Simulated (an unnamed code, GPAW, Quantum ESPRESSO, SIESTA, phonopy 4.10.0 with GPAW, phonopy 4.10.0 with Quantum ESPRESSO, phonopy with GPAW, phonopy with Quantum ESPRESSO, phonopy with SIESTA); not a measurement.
# WC (Qusongite): frozen phonons in the unit cell

Wanted: relaxed cell and Γ modes of WC (Qusongite), from more than one program.

Method: DFT LDA, scalar-relativistic, plane waves, JTH PAW pseudopotentials (first level), in Quantum ESPRESSO 7.5.

## 1. The starting structure

It takes space group P-6m2 (No. 187, hexagonal). Conventional cell: a = 2.907 Å, b = 2.907 Å, c = 2.837 Å, α = 90.00°, β = 90.00°, γ = 120.00°. Nearest to W lie 6 C at 2.20 Å. Nearest to C lie 6 W at 2.20 Å. Farther neighbours are not listed.

## 2. A probe with smearing

A cheap run with smearing and empty bands tells whether the crystal has a gap, which sets the smearing width and the k meshes later on.

This step: DFT LDA, scalar-relativistic, plane waves, PAW; PAW set soft_1 (unnamed code).

Contents of input.yaml:

```yaml
crystal:
  lattice:
    - [2.9065, 0.0, 0.0]
    - [-1.45325, 2.5171028361, 0.0]
    - [0.0, 0.0, 2.8366]
  atoms:
    - { symbol: W, position: [0.0, 0.0, 0.0] }
    - { symbol: C, position: [0.6666666667, 0.3333333333, 0.5] }
kpoints:
  mp_grid: { grid: [9, 9, 6] }
hamiltonian:
  xc: lda
  pseudopotentials: { kind: paw, paw: { folder: soft_1 }, xc_functional: pbe }
scf:
  occupations: { method: gaussian, width: 0.1 }
output:
  forces: true
  stress: true
  eigenvalues: true
```

Started as:

```
$ dft run input.yaml --threads 4 --pin off --max-ram 9216MiB --backend cpu --events-out ev --progress --plain --runs-dir out
```

Numbers of over 12 decimals in the logs are rounded to 6 here.

Log:

```text
Engine: dft, aarch64-unknown-linux-gnu
Pseudopotentials: kind: paw
Pseudopotential: W, paw, valence charge 14, recommended cutoff 420 eV (normal), soft_1/W.paw
Pseudopotential: C, paw, valence charge 4, recommended cutoff 420 eV (normal), soft_1/C.paw
Functional definition: SPW92
  exchange = slater_x
  correlation = pw_c
Crystal: 2 atoms, lattice volume = 20.752 Å³
Basis set: ecut = 420 eV, 405 PW (Γ)
Bands: 13, of which v1, the nominal top of the filled ones, is band 9 counted from 1 (8 counted from 0)
Symmetry: 12 space group operations
Space group: P-6m2 (ITA 187), of the structure as read, at distance tolerance 2.7e-5 Å
k-points: 48 of 486 (time reversal used)
Non-local potential: W, projectors of the file, l = 0: 3, l = 1: 2, l = 2: 2, l = 3: 1
Non-local potential: C, projectors of the file, l = 0: 2, l = 1: 2, l = 2: 1
[...]
E_ewald      = -1796.259643
  E_core_change = 0.346082  (= ΣΔE_core)
  E_smearing   = -0.003791  (= −TS)
  E_closure    = 0.000000  (closes the sum)
  Σ components = -10374.158129   (vs F -10374.158129, Δ=0.00e0)
--- Forces (eV/Å), atoms counted from 1 ---
  atom   1  W      0.00000000     0.00000000     0.00000000
  atom   2  C      0.00000000    -0.00000000     0.00000000
  max |Σ_I F_I| component: 2.22e-16 eV/Å
--- Stress (GPa, compression-positive) ---
       -8.292638       0.000000      -0.000000
        0.000000      -8.292638      -0.000000
       -0.000000      -0.000000     -12.111783
  P = ⅓ Tr σ = -9.5657 GPa (-95.657 kbar)
--- Band table (eV; the first three rows and the last of 48) ---
  k-point 0: bands = [... 5 lower, 15.7903, 16.7675, 16.7675, 20.2067, 23.2879, 23.2879, 25.6920, 25.6920]
  k-point 1: bands = [... 5 lower, 15.3373, 17.0647, 17.0647, 20.3579, 21.6820, 21.6820, 26.2835, 26.2835]
  k-point 2: bands = [... 5 lower, 13.4125, 17.7447, 17.7447, 19.9848, 19.9848, 22.1592, 25.4156, 25.4156]
  k-point 47: bands = [... 5 lower, 12.8921, 14.7435, 18.5377, 19.4726, 24.4840, 26.5245, 27.6694, 29.1704]
[key lines of the parts left out:]
SCF converged after 7 iterations
Free energy (F): -10374.158129 eV
Fermi energy:    20.130736 eV
```

Run time: 0.53 s. Hardware: 4 threads of Arm Neoverse V2, shared host; peak memory 0.27 GiB; 1.5 s of CPU time.

Numbers from this step:

| Quantity | Value |
| --- | --- |
| pressure | -9.566 GPa |
| volume per atom | 10.38 Å³ |
| gap on the k-mesh | 0 eV |

No gap opens on this mesh, so smearing is kept; the start stands at -9.6 GPa.

## 3. Relaxing the cell, Quantum ESPRESSO LDA

A level has its own equilibrium cell, which is sought here; levels that aren't relaxed below take the first one's cell. Plane waves with JTH PAW potentials: the basis doesn't move with the atoms and converges with the cutoff.

This step: DFT LDA, scalar-relativistic, plane waves, JTH PAW pseudopotentials (Quantum ESPRESSO 7.5).

Contents of relax.py:

```python
import os
import numpy as np
from ase.io import read, write
from ase.calculators.espresso import Espresso, EspressoProfile
from ase.constraints import FixSymmetry
from ase.optimize import BFGS
from ase.filters import FrechetCellFilter

def calculator(label):
    return Espresso(profile=EspressoProfile(command='mpirun -n 4 pw.x -nk 4', pseudo_dir=os.path.abspath('pseudo')), directory=label,
                    pseudopotentials={'W': 'W.upf', 'C': 'C.upf'}, kpts=(18, 18, 14),
                    input_data=dict(ecutwfc=68.0, ecutrho=340.0, occupations='smearing', smearing='fd', degauss=0.00735, conv_thr=1e-10,
                                    mixing_beta=0.7, electron_maxstep=200, tprnfor=True, tstress=True))

atoms = read('POSCAR')
atoms.set_constraint(FixSymmetry(atoms, symprec=1e-3))
atoms.calc = calculator('relax')
opt = BFGS(FrechetCellFilter(atoms), trajectory='relax.traj')
if not opt.run(fmax=0.002, steps=80):
    raise RuntimeError('relaxation not converged')
print('cell', atoms.cell.cellpar().round(4), 'volume per atom', round(atoms.get_volume() / len(atoms), 4))
```

Contents of POSCAR:

```
W  C 
 1.0000000000000000
     2.9064999999999999    0.0000000000000000    0.0000000000000000
    -1.4532499999999999    2.5171028360999999    0.0000000000000000
     0.0000000000000000    0.0000000000000000    2.8365999999999998
 W   C  
   1   1
Direct
  0.0000000000000000  0.0000000000000000  0.0000000000000000
  0.6666666667000000  0.3333333333000000  0.5000000000000000
```

Started as:

```
$ python relax.py
```

Log:

```text
[clock times left out]
Step          Energy          fmax
BFGS:    0   -10331.629396        0.732637
BFGS:    1   -10331.641712        0.307599
BFGS:    2   -10331.644465        0.025414
BFGS:    3   -10331.644476        0.011161
BFGS:    4   -10331.644480        0.003776
BFGS:    5   -10331.644480        0.000772
cell [  2.8843   2.8843   2.812   90.      90.     120.    ] volume per atom 10.13
```

Step by step:

| step | energy less that of the first step (eV) | volume (Å³) |
| --- | --- | --- |
| 1 | 0.0000 | 20.75 |
| 2 | -0.0123 | 20.47 |
| 3 | -0.0151 | 20.26 |
| 4 | -0.0151 | 20.26 |
| 5 | -0.0151 | 20.26 |
| 6 | -0.0151 | 20.26 |

| conventional cell, symmetrised | before | after | change |
| --- | --- | --- | --- |
| a (Å) | 2.907 | 2.884 | -0.8 % |
| b (Å) | 2.907 | 2.884 | -0.8 % |
| c (Å) | 2.837 | 2.812 | -0.9 % |
| volume (Å³/atom) | 10.38 | 10.13 | -2.4 % |

Final coordinates:

```xyz
2
Lattice="2.8843 0.0000 0.0000 -1.4422 2.4979 0.0000 0.0000 0.0000 2.8120" Properties=species:S:1:pos:R:3 pbc="T T T"
W     0.0000    0.0000    0.0000
C     1.4422    0.8326    1.4060
```

Worked out from the results:

```yaml
volume_per_atom: 10.13 Å³
```

The cutoff is raised for this step, since the stress converges more slowly than the forces and a low one would shrink the cell.

## 4. Forces on displaced atoms, Quantum ESPRESSO LDA (own cell)

At the zone centre all cells move alike, so single atoms of the unit cell are moved, by 0.02 Å along the few directions that symmetry leaves unlike.

Contents of forces.py:

```python
import os
import numpy as np
from ase.io import read, write
from ase.calculators.espresso import Espresso, EspressoProfile
from glob import glob

def calculator(label):
    return Espresso(profile=EspressoProfile(command='mpirun -n 4 pw.x -nk 4', pseudo_dir=os.path.abspath('pseudo')), directory=label,
                    pseudopotentials={'W': 'W.upf', 'C': 'C.upf'}, kpts=(18, 18, 14),
                    input_data=dict(ecutwfc=50.0, ecutrho=250.0, occupations='smearing', smearing='fd', degauss=0.00735, conv_thr=1e-10,
                                    mixing_beta=0.7, electron_maxstep=200, tprnfor=True, tstress=False))

forces = []
for name in sorted(glob('POSCAR-*')):
    atoms = read(name, format='vasp')
    atoms.calc = calculator(name.replace('POSCAR', 'disp'))
    forces.append(atoms.get_forces())
    print(name, 'energy', round(atoms.get_potential_energy(), 6), 'eV  largest force', round(float(abs(forces[-1]).max()), 5), 'eV/A', flush=True)
np.save('forces.npy', np.array(forces))
```

Contents of POSCAR:

```
W  C 
 1.0000000000000000
     2.8843204351873668    0.0000000000000000    0.0000000000000000
    -1.4421602175936834    2.4978947695268472    0.0000000000000000
     0.0000000000000000    0.0000000000000000    2.8120297999999999
 W   C  
   1   1
Direct
  0.0000000000000000  0.0000000000000000  0.0000000000000000
  0.6666666666666666  0.3333333333333333  0.4999999999999999
```

Contents of displace.py:

```python
import phonopy
from phonopy.interface.calculator import read_crystal_structure, write_supercells_with_displacements

cell, info = read_crystal_structure('POSCAR', interface_mode='vasp')
ph = phonopy.Phonopy(cell, supercell_matrix=[1, 1, 1], primitive_matrix='P')
ph.generate_displacements(distance=0.02)
write_supercells_with_displacements('vasp', ph.supercell, ph.supercells_with_displacements)
ph.save('phonopy_disp.yaml')
print(len(ph.supercells_with_displacements), 'displaced supercells of', len(ph.supercell), 'atoms')
```

Started as:

```
$ python displace.py
$ python forces.py
```

Log:

```text
POSCAR-001 energy -10331.631944 eV  largest force 0.23632 eV/A
POSCAR-002 energy -10331.631952 eV  largest force 0.23615 eV/A
```

Hardware: 4 MPI ranks.

The largest force component is 0.24 eV/Å. The forces are taken at 50 Ry, well under the cutoff of the relaxation, so they carry a larger basis error.

## 5. Force constants by phonopy, Quantum ESPRESSO LDA (own cell)

Forces over shifts give the constants, symmetry fills in the rest, and the drift of the forces is removed so that the acoustic modes vanish at Γ.

Contents of phonons.py:

```python
import numpy as np
import phonopy

ph = phonopy.load('phonopy_disp.yaml', produce_fc=False, is_nac=False)
f = np.load('forces.npy')
ph.forces = f - f.mean(axis=1, keepdims=True)
ph.produce_force_constants()
ph.symmetrize_force_constants()
ph.run_qpoints([[0, 0, 0]])
print('THz', np.round(ph.qpoints.frequencies[0], 3))
ph.set_irreps([0, 0, 0], degeneracy_tolerance=0.05)
ph.show_irreps()
```

Started as:

```
$ python phonons.py
```

Log:

```text
THz [ 0.     0.     0.    17.987 18.911 18.911]

-------------------------------
  Irreducible representations
-------------------------------
q-point: [0. 0. 0.]
Point group: -6m2
Point group at q-point: -6m2

Original rotation matrices:

     1         2         3         4         5         6
 --------  --------  --------  --------  --------  --------
  1  0  0  -1  1  0   0 -1  0   1  0  0  -1  1  0   0 -1  0
  0  1  0  -1  0  0   1 -1  0   0  1  0  -1  0  0   1 -1  0
  0  0  1   0  0 -1   0  0  1   0  0 -1   0  0  1   0  0 -1

     7         8         9        10        11        12
 --------  --------  --------  --------  --------  --------
  0 -1  0   1  0  0  -1  1  0   0 -1  0   1  0  0  -1  1  0
 -1  0  0   1 -1  0   0  1  0  -1  0  0   1 -1  0   0  1  0
  0  0 -1   0  0  1   0  0 -1   0  0  1   0  0 -1   0  0  1

Transformation matrix:

 1.000 -0.000  0.000
 0.000  1.000  0.000
 0.000  0.000  1.000

Rotation matrices after transformation matrix:

     E        S3        C3        sgh       C3        S3
 --------  --------  --------  --------  --------  --------
  1  0  0  -1  1  0   0 -1  0   1  0  0  -1  1  0   0 -1  0
  0  1  0  -1  0  0   1 -1  0   0  1  0  -1  0  0   1 -1  0
  0  0  1   0  0 -1   0  0  1   0  0 -1   0  0  1   0  0 -1

    C'2       sgv       C'2       sgv       C'2       sgv
 --------  --------  --------  --------  --------  --------
  0 -1  0   1  0  0  -1  1  0   0 -1  0   1  0  0  -1  1  0
 -1  0  0   1 -1  0   0  1  0  -1  0  0   1 -1  0   0  1  0
  0  0 -1   0  0  1   0  0 -1   0  0  1   0  0 -1   0  0  1

Character table:

  1 (  -0.000): Not found. Try adjusting tolerance value in IRREPS.
    ( 3,   0.0) ( 2, 180.0) ( 0,   0.0) ( 1,   0.0) ( 0,   0.0) ( 2, 180.0)
    ( 1, 180.0) ( 1,   0.0) ( 1, 180.0) ( 1,   0.0) ( 1, 180.0) ( 1,   0.0)

  4 (  17.987): A2''
    ( 1,   0.0) ( 1, 180.0) ( 1,   0.0) ( 1, 180.0) ( 1,   0.0) ( 1, 180.0)
    ( 1, 180.0) ( 1,   0.0) ( 1, 180.0) ( 1,   0.0) ( 1, 180.0) ( 1,   0.0)

  5 (  18.911): E'
    ( 2,   0.0) ( 1, 180.0) ( 1, 180.0) ( 2,   0.0) ( 1, 180.0) ( 1, 180.0)
    ( 0,   0.0) ( 0,   0.0) ( 0,   0.0) ( 0,   0.0) ( 0,   0.0) ( 0,   0.0)
```

Worked out from the results:

- highest optical zone-centre mode (no LO-TO term): 630.8 cm⁻¹
- lowest optical zone-centre mode: 600 cm⁻¹

No LO-TO term; unit eigenvectors of the mass-weighted matrix. The modes at Γ (shares of kinetic energy by element, %):

| mode | frequency (cm⁻¹) | W % | C % |
| --- | --- | --- | --- |
| 1 | 0.0 | 94 | 6 |
| 2 | 0.0 | 94 | 6 |
| 3 | 0.0 | 94 | 6 |
| 4 | 600.0 | 6 | 94 |
| 5 | 630.8 | 6 | 94 |
| 6 | 630.8 | 6 | 94 |

Displacements in mode 4 (600.0 cm⁻¹), the largest set to 1:
```
W1   0.00  0.00 -0.07
C2   0.00  0.00  1.00
```

Displacements in mode 5 (630.8 cm⁻¹), the largest set to 1:
```
W1  -0.07  0.00  0.00
C2   1.00  0.00  0.00
```

The lowest optical mode at Γ lies at 600 cm⁻¹.

## 6. The level's own cell, GPAW LDA

A level has its own equilibrium cell, which is sought here; levels that aren't relaxed below take the first one's cell. Plane waves don't move with the atoms and converge with the cutoff; the PAW setups add fixed atomic parts.

This step: DFT LDA, scalar-relativistic, plane waves, GPAW PAW setups (GPAW 26.7.0).

Contents of relax.py:

```python
import os
import numpy as np
from ase.io import read, write
from gpaw import GPAW, PW, FermiDirac
from ase.constraints import FixSymmetry
from ase.optimize import BFGS
from ase.filters import FrechetCellFilter

def calculator(label):
    return GPAW(mode=PW(850), xc='LDA', kpts={'size': (18, 18, 14), 'gamma': True}, occupations=FermiDirac(0.1),
                convergence={'forces': 1e-4, 'density': 1e-7}, maxiter=200, txt=label + '.txt')

atoms = read('POSCAR')
atoms.set_constraint(FixSymmetry(atoms, symprec=1e-3))
atoms.calc = calculator('relax')
opt = BFGS(FrechetCellFilter(atoms), trajectory='relax.traj')
if not opt.run(fmax=0.002, steps=80):
    raise RuntimeError('relaxation not converged')
print('cell', atoms.cell.cellpar().round(4), 'volume per atom', round(atoms.get_volume() / len(atoms), 4))
```

POSCAR is that of step 4.

Started as:

```
$ mpirun -n 4 gpaw python relax.py
```

Log:

```text
[clock times left out]
Step          Energy          fmax
BFGS:    0      -23.510597        0.147665
BFGS:    1      -23.511005        0.060020
BFGS:    2      -23.511049        0.002946
BFGS:    3      -23.511049        0.001790
cell [  2.8801   2.8801   2.807   90.      90.     120.    ] volume per atom 10.0826
cell [  2.8801   2.8801   2.807   90.      90.     120.    ] volume per atom 10.0826
cell [  2.8801   2.8801   2.807   90.      90.     120.    ] volume per atom 10.0826
cell [  2.8801   2.8801   2.807   90.      90.     120.    ] volume per atom 10.0826
```

Relaxation path:

| step | energy less that of the first step (eV) | volume (Å³) |
| --- | --- | --- |
| 1 | 0.0000 | 20.26 |
| 2 | -0.0004 | 20.21 |
| 3 | -0.0005 | 20.17 |
| 4 | -0.0005 | 20.17 |

| conventional cell, symmetrised | before | after | change |
| --- | --- | --- | --- |
| a (Å) | 2.884 | 2.880 | -0.1 % |
| b (Å) | 2.884 | 2.880 | -0.1 % |
| c (Å) | 2.812 | 2.807 | -0.2 % |
| volume (Å³/atom) | 10.13 | 10.08 | -0.5 % |

The relaxed structure:

```xyz
2
Lattice="2.8801 0.0000 0.0000 -1.4401 2.4943 0.0000 0.0000 0.0000 2.8070" Properties=species:S:1:pos:R:3 pbc="T T T"
W     0.0000    0.0000    0.0000
C     1.4401    0.8314    1.4035
```

Numbers from this step:

* volume per atom: 10.08 Å³

Its volume is 0.5 % below that of the first level. The cutoff is raised for this step, since the stress converges more slowly than the forces and a low one would shrink the cell.

## 7. Forces on displaced atoms, GPAW LDA (own cell)

Contents of forces.py:

```python
import os
import numpy as np
from ase.io import read, write
from gpaw import GPAW, PW, FermiDirac
from glob import glob
from ase.parallel import parprint, world

def calculator(label):
    return GPAW(mode=PW(650), xc='LDA', kpts={'size': (18, 18, 14), 'gamma': True}, occupations=FermiDirac(0.1),
                convergence={'forces': 1e-4, 'density': 1e-7}, maxiter=200, txt=label + '.txt')

forces = []
for name in sorted(glob('POSCAR-*')):
    atoms = read(name, format='vasp')
    atoms.calc = calculator(name.replace('POSCAR', 'disp'))
    forces.append(atoms.get_forces())
    parprint(name, 'energy', round(atoms.get_potential_energy(), 6), 'eV  largest force', round(float(abs(forces[-1]).max()), 5), 'eV/A', flush=True)
if world.rank == 0:
    np.save('forces.npy', np.array(forces))
```

Contents of POSCAR:

```
W  C 
 1.0000000000000000
     2.8801286882401551    0.0000000000000000    0.0000000000000000
    -1.4400643191200775    2.4942646246180824    0.0000000000000000
     0.0000000000000000    0.0000000000000000    2.8070417000000001
 W   C  
   1   1
Direct
  0.0000000000000000  0.0000000000000000  0.0000000000000000
  0.6666666666666666  0.3333333333333333  0.5000000000000000
```

displace.py is that of step 4.

Started as:

```
$ python displace.py
$ mpirun -n 4 gpaw python forces.py
```

Log:

```text
POSCAR-001 energy -23.491873 eV  largest force 0.23709 eV/A
POSCAR-002 energy -23.491873 eV  largest force 0.23709 eV/A
```

Hardware: 4 MPI ranks.

Numbers from this step:

| Property | Result |
| --- | --- |
| net force left over, by displaced cell | 0, 0 eV/Å |

The largest force component is 0.24 eV/Å. The forces are taken at 650 eV, well under the cutoff of the relaxation, so they carry a larger basis error.

## 8. From forces to phonons, GPAW LDA (own cell)

phonons.py is that of step 5.

Started as:

```
$ python phonons.py
```

Log:

```text
THz [-0.    -0.     0.    18.001 18.943 18.943]

-------------------------------
  Irreducible representations
-------------------------------
q-point: [0. 0. 0.]
Point group: -6m2
Point group at q-point: -6m2

Original rotation matrices:

     1         2         3         4         5         6
 --------  --------  --------  --------  --------  --------
  1  0  0  -1  1  0   0 -1  0   1  0  0  -1  1  0   0 -1  0
  0  1  0  -1  0  0   1 -1  0   0  1  0  -1  0  0   1 -1  0
  0  0  1   0  0 -1   0  0  1   0  0 -1   0  0  1   0  0 -1

     7         8         9        10        11        12
 --------  --------  --------  --------  --------  --------
  0 -1  0   1  0  0  -1  1  0   0 -1  0   1  0  0  -1  1  0
 -1  0  0   1 -1  0   0  1  0  -1  0  0   1 -1  0   0  1  0
  0  0 -1   0  0  1   0  0 -1   0  0  1   0  0 -1   0  0  1

Transformation matrix:

 1.000  0.000  0.000
 0.000  1.000  0.000
 0.000  0.000  1.000

Rotation matrices after transformation matrix:

     E        S3        C3        sgh       C3        S3
 --------  --------  --------  --------  --------  --------
  1  0  0  -1  1  0   0 -1  0   1  0  0  -1  1  0   0 -1  0
  0  1  0  -1  0  0   1 -1  0   0  1  0  -1  0  0   1 -1  0
  0  0  1   0  0 -1   0  0  1   0  0 -1   0  0  1   0  0 -1

    C'2       sgv       C'2       sgv       C'2       sgv
 --------  --------  --------  --------  --------  --------
  0 -1  0   1  0  0  -1  1  0   0 -1  0   1  0  0  -1  1  0
 -1  0  0   1 -1  0   0  1  0  -1  0  0   1 -1  0   0  1  0
  0  0 -1   0  0  1   0  0 -1   0  0  1   0  0 -1   0  0  1

Character table:

  1 (   0.000): Not found. Try adjusting tolerance value in IRREPS.
    ( 3,   0.0) ( 2, 180.0) ( 0,   0.0) ( 1,   0.0) ( 0,   0.0) ( 2, 180.0)
    ( 1, 180.0) ( 1,   0.0) ( 1, 180.0) ( 1,   0.0) ( 1, 180.0) ( 1,   0.0)

  4 (  18.001): A2''
    ( 1,   0.0) ( 1, 180.0) ( 1,   0.0) ( 1, 180.0) ( 1,   0.0) ( 1, 180.0)
    ( 1, 180.0) ( 1,   0.0) ( 1, 180.0) ( 1,   0.0) ( 1, 180.0) ( 1,   0.0)

  5 (  18.943): E'
    ( 2,   0.0) ( 1, 180.0) ( 1, 180.0) ( 2,   0.0) ( 1, 180.0) ( 1, 180.0)
    ( 0,   0.0) ( 0,   0.0) ( 0,   0.0) ( 0,   0.0) ( 0,   0.0) ( 0,   0.0)
```

Worked out from the results:

| Item | Value |
| --- | --- |
| highest optical zone-centre mode (no LO-TO term) | 631.9 cm⁻¹ |
| lowest optical zone-centre mode | 600.4 cm⁻¹ |

No LO-TO term; unit eigenvectors of the mass-weighted matrix. The modes at Γ (shares of kinetic energy by element, %):

| mode | frequency (cm⁻¹) | W % | C % |
| --- | --- | --- | --- |
| 1 | 0.0 | 94 | 6 |
| 2 | 0.0 | 94 | 6 |
| 3 | 0.0 | 94 | 6 |
| 4 | 600.4 | 6 | 94 |
| 5 | 631.9 | 6 | 94 |
| 6 | 631.9 | 6 | 94 |

The highest optical mode goes from 630.8 cm⁻¹ in the first level to 631.9 cm⁻¹, in a cell 0.5 % smaller.

## 9. The two compared: Quantum ESPRESSO LDA JTH PAW 50 (own cell) and GPAW LDA 650 (own cell)

Modes are matched by rank at each shared wavevector, so modes of unlike symmetry can be paired where their order differs.

Worked out from the results:

```
root-mean-square difference : 0.93 cm⁻¹
largest difference          : 1.09 cm⁻¹
```

Mode numbers are those of the first run; the acoustic modes at Γ are left out. Frequencies side by side, by row:

| q (reciprocal lattice) | mode | Quantum ESPRESSO LDA JTH PAW 50 (own cell) (cm⁻¹) | GPAW LDA 650 (own cell) (cm⁻¹) |
| --- | --- | --- | --- |
| 0 0 0 | 4 | 600 | 600.4 |
| 0 0 0 | 5 | 630.8 | 631.9 |
| 0 0 0 | 6 | 630.8 | 631.9 |

The largest difference on the solved modes is 1.09 cm⁻¹, 0.17 % of the first level's highest frequency.

[end of part 1 of 2]

[Host names and launcher messages were left out of these logs when they were recorded.]

[Logs are printed without paths, hosts, clocks, repeated set-up lines and the standing remarks that a program may print on its own settings, such as how far it seeks lower states.]

[Hosts, paths, dates, database ids (printed as entryN), source tags and the programs' standing remarks are cut or masked in the printed files.]
